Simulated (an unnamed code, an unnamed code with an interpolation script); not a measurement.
**Settings in Wannier-interpolated G0W0: K2OsO2Cl4 (I4/mmm)**

How do the Wannier model and the GW settings move the interpolated bands of K2OsO2Cl4 (I4/mmm)?

Program: the unnamed code. Level of theory: maximally localised Wannier functions, LDA, plane waves, PAW; PAW set soft_1. Results are calculated unless marked as measured.

Report form: the programs' logs are mostly left out.

## 1. The starting structure

Symmetry: I4/mmm, No. 139, tetragonal system. Conventional cell: a = 6.991 Å, b = 6.991 Å, c = 8.752 Å, α = 90.00°, β = 90.00°, γ = 90.00°. Nearest to K lie 8 Cl at 3.30 Å and 4 O at 3.52 Å. Nearest to Os lie 2 O at 1.75 Å and 4 Cl at 2.38 Å. Cl has 1 Os at 2.38 Å and 4 K at 3.30 Å nearest. Nearest to O lie 1 Os at 1.75 Å and 4 K at 3.52 Å. Farther neighbours and most contacts between anions are not listed.

The cell and positions come from the Crystallography Open Database and are kept as given unless a step says otherwise. Spin-orbit coupling is left out unless a step names it.

## 2. Wannier model on 8×8×8

File input.yaml:

```yaml
crystal:
  lattice:
    - [-3.4955, 3.4955, 4.376]
    - [3.4955, -3.4955, 4.376]
    - [3.4955, 3.4955, -4.376]
  atoms:
    - { symbol: K, position: [0.75, 0.25, 0.5] }
    - { symbol: K, position: [0.25, 0.75, 0.5] }
    - { symbol: Os, position: [0.0, 0.0, 0.0] }
    - { symbol: Cl, position: [0.2406, 0.2406, 0.4812] }
    - { symbol: Cl, position: [0.2406, 0.7594, 0.0] }
    - { symbol: Cl, position: [0.7594, 0.7594, 0.5188] }
    - { symbol: Cl, position: [0.7594, 0.2406, 0.0] }
    - { symbol: O, position: [0.1999, 0.1999, 0.0] }
    - { symbol: O, position: [0.8001, 0.8001, 0.0] }
kpoints:
  mp_grid: { grid: [4, 4, 4] }
hamiltonian:
  xc: lda
  pseudopotentials: { kind: paw, paw: { folder: soft_1 }, xc_functional: pbe }
scf:
  occupations: { method: fixed }
  n_extra_bands: 113
output:
  wannier:
    kmesh: [8, 8, 8]
    projections:
      - { species: Cl, l: p, shell: 3 }
      - { species: O, l: p, shell: 2 }
      - { species: Os, l: d, shell: 5 }
    minimise: true
    write_hr: true
    seedname: w
    conv_tol: 1.0e-06
    max_iter: 20000
    stability_check: false
    disentanglement:
      window: [0.25, 13.02]
      frozen_window: [0.25, 7.8]
      conv_tol: 1.0e-08
```

Launch:

```bash
$ dft run input.yaml --threads 8 --pin off --max-ram 18432MiB --backend cpu --events-out ev --progress --plain --runs-dir out
```

Elapsed: 51 s, on 8 threads of AMD EPYC 9B14 (Zen 4), shared host; peak memory 6.9 GiB.

The run ended with an error after its SCF cycle had converged; no result of it is taken.

The program's message: “Error: <dir> a combination of the trial orbitals is all but absent from every band inside the outer window at ik = 292: its weight there is 5.1e-15 of the largest combination's or less, which the comp …”

## 3. Wannier model on 8×8×8

Changes to input.yaml since step 2:

```diff
@@ -37,3 +37,3 @@
     disentanglement:
-      window: [0.25, 13.02]
+      window: [0.25, 13.21]
       frozen_window: [0.25, 7.8]
```

Run time: 52 s. Hardware: 8 threads; peak memory 6.9 GiB.

The run ended with an error after its SCF cycle had converged; no result of it is taken.

The program's message: “Error: <dir> a combination of the trial orbitals is all but absent from every band inside the outer window at ik = 292: its weight there is 5.1e-15 of the largest combination's or less, which the comp …”

## 4. Wannier model on 8×8×8

Localised functions give a small Hamiltonian that interpolates between mesh points at no cost.

Changes to input.yaml since step 3:

```diff
@@ -37,4 +37,4 @@
     disentanglement:
-      window: [0.25, 13.21]
-      frozen_window: [0.25, 7.8]
+      window: [-2.82, 9.8]
+      frozen_window: [-2.82, 6.8]
       conv_tol: 1.0e-08
```

Wall time 48 s (8 threads); peak memory 6.9 GiB.

Numbers from this step:

* gauge-invariant spread: 28.41 Å²
* diagonal spread: 3.06e-4 Å²
* off-diagonal spread: 0.5487 Å²
* total spread: 28.96 Å²
* least projectability: 0.4014
* localisation steps: 74
* disentanglement steps: 121
* r.m.s. interpolation error: 1.83e-5 eV
* r.m.s. error near the gap: 1.91e-5 eV

Near the gap the model misses directly solved bands by 0.0 meV r.m.s. and by 0 meV at most in the window tested. This tests the starting bands, not the corrections carried with them.

Frozen up to 3.42 eV; above it the model need not follow the bands. The electronic bands at the labelled points (eV, zero at the valence-band top):

| point | band 34 | band 35 | band 36 | band 37 | band 38 | band 39 | band 40 | band 41 |
| --- | --- | --- | --- | --- | --- | --- | --- | --- |
| Γ | -1.51 | -1.51 | -1.12 | -0.54 | 1.46 | 1.46 | 2.74 | 4.22 |
| halfway | -1.71 | -1.51 | -1.46 | -0.23 | 1.44 | 1.56 | 2.35 | 4.60 |
| X | -1.71 | -1.67 | -1.63 | 0.00 | 1.42 | 1.67 | 1.90 | 4.83 |
| halfway | -1.76 | -1.65 | -1.61 | 0.00 | 1.45 | 1.62 | 1.92 | 4.82 |
| P | -1.90 | -1.60 | -1.60 | 0.00 | 1.52 | 1.52 | 1.94 | 4.82 |
| halfway | -1.73 | -1.63 | -1.57 | -0.14 | 1.52 | 1.52 | 2.18 | 4.64 |
| N | -1.66 | -1.53 | -1.53 | -0.33 | 1.51 | 1.53 | 2.43 | 4.46 |
| halfway | -1.60 | -1.51 | -1.30 | -0.41 | 1.49 | 1.50 | 2.57 | 4.34 |
| Γ | -1.51 | -1.51 | -1.12 | -0.54 | 1.46 | 1.46 | 2.74 | 4.22 |
| halfway | -1.55 | -1.55 | -1.15 | -0.61 | 1.55 | 1.55 | 2.74 | 3.85 |
| M | -1.67 | -1.67 | -1.18 | -0.67 | 1.68 | 1.68 | 2.73 | 3.50 |
| halfway | -1.70 | -1.66 | -1.20 | -0.63 | 1.67 | 1.68 | 2.71 | 3.55 |
| S | -1.66 | -1.64 | -1.26 | -0.55 | 1.65 | 1.66 | 2.64 | 3.70 |
| jump to S0 | -1.66 | -1.64 | -1.26 | -0.55 | 1.65 | 1.66 | 2.64 | 3.70 |
| halfway | -1.53 | -1.51 | -1.51 | -0.33 | 1.51 | 1.54 | 2.44 | 4.52 |
| Γ | -1.51 | -1.51 | -1.12 | -0.54 | 1.46 | 1.46 | 2.74 | 4.22 |
| jump to X | -1.71 | -1.67 | -1.63 | 0.00 | 1.42 | 1.67 | 1.90 | 4.83 |
| halfway | -1.69 | -1.65 | -1.59 | -0.13 | 1.48 | 1.67 | 2.12 | 4.53 |
| R | -1.69 | -1.62 | -1.35 | -0.43 | 1.60 | 1.68 | 2.52 | 3.89 |
| jump to G | -1.69 | -1.62 | -1.35 | -0.43 | 1.60 | 1.68 | 2.52 | 3.89 |
| halfway | -1.70 | -1.68 | -1.22 | -0.60 | 1.66 | 1.68 | 2.68 | 3.60 |
| M | -1.67 | -1.67 | -1.18 | -0.67 | 1.68 | 1.68 | 2.73 | 3.50 |

The same for Kohn-Sham, solved directly:

| point | band 34 | band 35 | band 36 | band 37 | band 38 | band 39 | band 40 | band 41 |
| --- | --- | --- | --- | --- | --- | --- | --- | --- |
| Γ | -1.51 | -1.51 | -1.12 | -0.54 | 1.46 | 1.46 | 2.74 | 4.10 |
| X | -1.71 | -1.67 | -1.63 | 0.00 | 1.42 | 1.67 | 1.90 | 4.83 |
| P | -1.90 | -1.60 | -1.60 | 0.00 | 1.52 | 1.52 | 1.94 | 4.82 |
| N | -1.66 | -1.53 | -1.53 | -0.33 | 1.51 | 1.53 | 2.43 | 4.46 |
| Γ | -1.51 | -1.51 | -1.12 | -0.54 | 1.46 | 1.46 | 2.74 | 4.10 |
| M | -1.67 | -1.67 | -1.18 | -0.67 | 1.68 | 1.68 | 2.73 | 3.50 |
| S | -1.66 | -1.64 | -1.26 | -0.55 | 1.65 | 1.66 | 2.64 | 3.70 |
| S0 | -1.66 | -1.64 | -1.26 | -0.55 | 1.65 | 1.66 | 2.64 | 3.70 |
| Γ | -1.51 | -1.51 | -1.12 | -0.54 | 1.46 | 1.46 | 2.74 | 4.10 |
| X | -1.71 | -1.67 | -1.63 | 0.00 | 1.42 | 1.67 | 1.90 | 4.83 |
| R | -1.69 | -1.62 | -1.35 | -0.43 | 1.60 | 1.68 | 2.52 | 3.89 |
| G | -1.69 | -1.62 | -1.35 | -0.43 | 1.60 | 1.68 | 2.52 | 3.89 |
| M | -1.67 | -1.67 | -1.18 | -0.67 | 1.68 | 1.68 | 2.73 | 3.50 |

## 5. G0W0: 4×4×4 mesh, 719 empty bands, screening to 130 eV, PAW set soft_1 files

G0W0 replaces the xc potential by the self-energy, built once from these orbitals. Only a window of levels is corrected, while the sums run over the empty bands that the input names.

This step: G0W0 on LDA, plane waves, PAW; PAW set soft_1.

input.yaml, the sections that differ from step 4:

```yaml
scf:
  occupations: { method: fixed }
gw:
  n_empty_bands: 719
  ecut_chi: 130.0
  qp_bands: [v19, c3]
  screening: { model: contour_deformation }
# crystal, kpoints, hamiltonian: as in step 4
# output: removed
```

Elapsed: 22 min, on 8 threads; peak memory 7.5 GiB.

The G0W0 gap on the mesh is 4.127 eV.

## 6. G0W0: 2×2×2 mesh, 719 empty bands, screening to 130 eV, PAW set soft_1 files

Changes to input.yaml since step 5:

```diff
@@ -16,3 +16,3 @@
 kpoints:
-  mp_grid: { grid: [4, 4, 4] }
+  mp_grid: { grid: [2, 2, 2] }
 hamiltonian:
```

It took 68 s on 8 threads; peak memory 4 GiB.

The G0W0 gap on the mesh is 4.117 eV.

## 7. G0W0: 4×4×4 mesh, 334 empty bands, screening to 78 eV, PAW set soft_1 files

Changes to input.yaml since step 6:

```diff
@@ -16,3 +16,3 @@
 kpoints:
-  mp_grid: { grid: [2, 2, 2] }
+  mp_grid: { grid: [4, 4, 4] }
 hamiltonian:
@@ -23,4 +23,4 @@
 gw:
-  n_empty_bands: 719
-  ecut_chi: 130.0
+  n_empty_bands: 334
+  ecut_chi: 78
   qp_bands: [v19, c3]
```

Wall time 3.8 min (8 threads); peak memory 2.8 GiB; 25 min of CPU time.

The G0W0 gap on the mesh is 4.064 eV.

## 8. Interpolated results

Times are wall times on 8 threads of AMD EPYC 9B14 (Zen 4), shared host, good to a factor of about two.

| GW mesh | empty bands | cutoff (eV) | frequency | gap on mesh (eV) | gap over zone (eV) | direct gap (eV) | valence width (eV) | GW time |
| --- | --- | --- | --- | --- | --- | --- | --- | --- |
| 4×4×4 | 719 | 130 | contour deformation | 4.127 | 4.127 | 4.127 | 5.840 | 22 min |
| 2×2×2 | 719 | 130 | contour deformation | 4.117 | 4.105 | 4.117 | 5.760 | 68 s |
| 4×4×4 | 334 | 78 | contour deformation | 4.064 | 4.064 | 4.064 | 5.802 | 3.8 min |

## 9. Outcome

| Property | Result |
| --- | --- |
| 4×4×4 mesh, 719 empty bands, screening to 130 eV, PAW set soft_1 files | 4.13 eV |
| 2×2×2 mesh, 719 empty bands, screening to 130 eV, PAW set soft_1 files | 4.11 eV |
| 4×4×4 mesh, 334 empty bands, screening to 78 eV, PAW set soft_1 files | 4.06 eV |

**Reading.** The largest change, −0.06 eV in the gap over the zone, comes with 4×4×4 mesh, 334 empty bands, screening to 78 eV, PAW set soft_1 files. The first run is a reference, not a converged one, and where a row moves several settings no single cause can be named. Rows on another GW mesh add that mesh's corrections to the bands of the one model. With 2×2×2 mesh, 719 empty bands, screening to 130 eV, PAW set soft_1 files the gap over the zone moves by −0.02 eV and that on the mesh by −0.01 eV. With 4×4×4 mesh, 334 empty bands, screening to 78 eV, PAW set soft_1 files the gap over the zone moves by −0.06 eV and that on the mesh by −0.06 eV. Gaps over the zone and on the mesh differ where an edge lies off the mesh, or where a GW run starts from another density: the starting gap over the zone is 1.423 eV, on the GW meshes it is 1.423 eV and 1.424 eV. The runs have no spin polarisation. For a closed low-spin shell that is the natural state; where a d or f shell is open it is a constraint, and the gap is then not the crystal's own. With d states at the gap, one-shot GW leans hard on its start. The many-body steps are scalar-relativistic: spin-orbit coupling is not in them.

[Paths, hosts, dates, memory and timing lines, banners, echoed tables and standing remarks are left out of the program output.]

[Logs are printed without paths, hosts, clocks, repeated set-up lines and the standing remarks that a program may print on its own settings, such as how far it seeks lower states.]

[Runs of the session that timed out or met a known fault of the program may be left out.]

[Hosts, paths, dates, database ids (printed as entryN), source tags and the programs' standing remarks are cut or masked in the printed files.]
